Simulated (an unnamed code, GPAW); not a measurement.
Ga2SeO sheet (P3m1):

```
CELL_PARAMETERS angstrom
3.46279 0.00000 0.00000
-1.73139 2.99886 0.00000
0.00000 0.00000 20.71316
ATOMIC_POSITIONS crystal
Se 0.00000 0.00000 0.39530
Ga 0.66667 0.33333 0.57947
Ga 0.66667 0.33333 0.45939
O 0.00000 0.00000 0.60470
```

Problem. How large are the leading components of χ(2) far below the gap, by density functional theory with PBE, without spin-orbit coupling?

Solution. By program:

```tsv
component	GPAW, PBE, without local fields, mesh 18×18×1 (nm·pm/V)
xxy	290.2
xxz	1047.9
zxx	178.9
zzz	63.5
```

Sizes are given without sign. The space group P3m1 has no centre of inversion. Far below the gap xxz and zxx should agree (Kleinman symmetry); where they don't, the sum isn't converged. A semilocal gap that is too small makes χ(2) too large.

Note: cells built here by substitution need not match a known phase.

Measured cost of this study's runs, whether or not they are used above (PBE, Ga2SeO, 4 atoms), all on 1 thread of Arm Neoverse V2, shared host:

| program | run | k-mesh | cutoff | wall time |
| --- | --- | --- | --- | --- |
| unnamed code | cell relaxation | 8×8×1 | 420 eV | 45 s |

Each time is that of one step. Some steps read the files of earlier runs, which need not all be listed here.

[Logs are printed without paths, hosts, clocks, repeated set-up lines and the standing remarks that a program may print on its own settings, such as how far it seeks lower states.]
